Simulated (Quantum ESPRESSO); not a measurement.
Consider AgCl (Cmcm).

```
CELL_PARAMETERS angstrom
1.87091 -5.55660 0.00000
1.87091 5.55660 0.00000
0.00000 0.00000 3.92404
ATOMIC_POSITIONS crystal
Ag 0.60344 0.39656 0.25000
Ag 0.39656 0.60344 0.75000
Cl 0.13455 0.86545 0.75000
Cl 0.86545 0.13455 0.25000
```

Absorber: atom 3, with 4 Ag at 2.73 Å, 1 Ag at 2.91 Å and 2 Ag at 3.24 Å (7-fold, site symmetry m2m). Method: Quantum ESPRESSO XSpectra, PBEsol, excited-electron core hole (neutral cell), 8-atom cell with 5.4 Å between holes, 6×6×6 k points, dipole transitions, Lorentzian half width 0.32 eV up to 4 eV, rising linearly to 2.5 eV at 25 eV.

**Question.** Where do the maxima of the Cl K edge fall?

Main maxima up to 24 eV above the zero (height): 0.5 eV (1.04), 2.1 eV (0.77), 5.6 eV (2.01) and 16.4 eV (1.21). A K edge sees empty p states on the absorber. The total-energy difference is 2831.28 eV. One term is added: -17.92 eV, since the hole is spin-paired here and a spin-polarised one costs that much less in the free atom (computed apart). The photon energy is then 2813.36 eV. The functional leaves an error in such absolute values: in the free atom PBEsol prices this hole 4.7 eV below PBE (computed apart), and PBE is itself good to a few eV.

The Cl K spectrum (energy from the energy zero of the input (xe0, at the border of filled and empty states); intensity scaled to a mean of 1 over the first 20 eV; the points at xe0, where the cut of filled states can leave a spike, are interpolated; polarised curves are means over the symmetry-equivalent atoms):

```
E (eV)  isotropic  ε ∥ x  ε ∥ y  ε ∥ z
  -2.0       0.05   0.06   0.04   0.05
  -1.4       0.08   0.10   0.05   0.08
  -0.8       0.13   0.18   0.08   0.13
  -0.2       0.37   0.58   0.19   0.35
   0.4       0.99   1.67   0.50   0.79
   1.0       0.82   0.98   0.61   0.87
   1.6       0.71   0.56   0.62   0.96
   2.2       0.75   0.50   0.61   1.16
   2.8       0.69   0.51   0.65   0.91
   3.4       1.01   0.81   1.05   1.17
   4.0       1.37   1.19   1.56   1.37
   4.6       1.68   1.60   1.57   1.87
   5.2       1.94   2.05   1.39   2.39
   5.8       1.95   2.24   1.24   2.37
   6.4       1.39   1.60   1.18   1.38
   7.0       0.89   1.02   0.90   0.75
   7.6       0.63   0.70   0.67   0.52
   8.2       0.55   0.58   0.61   0.46
   8.8       0.54   0.57   0.58   0.46
   9.4       0.56   0.60   0.59   0.48
  10.0       0.60   0.62   0.64   0.53
  10.6       0.64   0.62   0.70   0.60
  11.2       0.68   0.61   0.75   0.67
  11.8       0.71   0.62   0.79   0.72
  12.4       0.75   0.66   0.82   0.77
  13.0       0.81   0.74   0.85   0.84
  13.6       0.90   0.85   0.92   0.93
  14.2       1.00   0.97   1.03   1.01
  14.8       1.10   1.08   1.15   1.05
  15.4       1.17   1.17   1.27   1.07
  16.0       1.21   1.21   1.34   1.08
  16.6       1.21   1.21   1.36   1.07
  17.2       1.20   1.17   1.36   1.07
  17.8       1.18   1.14   1.33   1.08
  18.4       1.17   1.11   1.30   1.08
  19.0       1.15   1.10   1.27   1.09
  19.6       1.14   1.10   1.24   1.08
  20.2       1.13   1.10   1.20   1.08
  20.8       1.11   1.10   1.16   1.07
  21.4       1.10   1.10   1.12   1.08
  22.0       1.10   1.10   1.09   1.11
  22.6       1.10   1.11   1.07   1.14
  23.2       1.12   1.12   1.05   1.19
  23.8       1.14   1.15   1.04   1.23
  24.4       1.17   1.18   1.04   1.28
  25.0       1.19   1.21   1.04   1.31
  25.6       1.21   1.25   1.04   1.33
  26.2       1.21   1.27   1.04   1.33
  26.8       1.21   1.27   1.04   1.31
  27.4       1.19   1.26   1.05   1.27
  28.0       1.17   1.23   1.05   1.22
  28.6       1.14   1.20   1.05   1.18
  29.2       1.12   1.16   1.06   1.15
  29.8       1.11   1.13   1.07   1.13
  30.4       1.10   1.11   1.07   1.11
  31.0       1.09   1.09   1.08   1.11
  31.6       1.09   1.08   1.08   1.10
```

The unit cell's mesh shows no gap over 0.35 eV. That is right for a metallic compound; for a small-gap or correlated insulator it would be the fault of the functional or of the assumed magnetic order, and the hole would be screened too well. The holes are only 5.4 Å apart, so the shape is probably not converged with cell size; no larger cell was run here. Lifetime broadening is put in by hand, and intensities beyond about 20 eV depend on it and on the partial waves. The structure is a computed Materials Project entry and may be a hypothetical form.

What the underlying runs cost (PBEsol, AgCl, cutoff 51 Ry), on shared hosts:

| program | run | atoms | k-mesh | core hole | hardware | wall time |
| --- | --- | --- | --- | --- | --- | --- |
| Quantum ESPRESSO's pw.x | SCF | 4 | 8×8×7 | – | 4 MPI ranks of Intel Xeon Platinum 8488C (Sapphire Rapids) | 27 s |
| Quantum ESPRESSO's pw.x | SCF | 8 | 5×5×5 | XCH | 4 MPI ranks of Intel Xeon Platinum 8488C (Sapphire Rapids) | 50 s |
| Quantum ESPRESSO's xspectra.x | a stored spectrum broadened anew | 8 | 6×6×6 | XCH | 1 thread of Intel Xeon Platinum 8488C (Sapphire Rapids) | 9 s |

Each time is that of one step. Some steps read the files of earlier runs, which need not all be listed here.

[Banner, clock and machine lines of the logs are left out without a mark of their own.]

[Logs are printed without paths, hosts, clocks, repeated set-up lines and the standing remarks that a program may print on its own settings, such as how far it seeks lower states.]

[Hosts, paths, dates, database ids (printed as entryN), source tags and the programs' standing remarks are cut or masked in the printed files.]

[Lists of maxima count a maximum above −3 eV only where it reaches 4 % of the highest in the window and stands out from its surroundings by 2 % of it (1.5 % where it reaches 55 %); shoulders and weaker maxima are passed over, and of the rest the first, up to two pre-edge ones and the few strongest are named.]

[This study's Quantum ESPRESSO runs used version 7.5.]
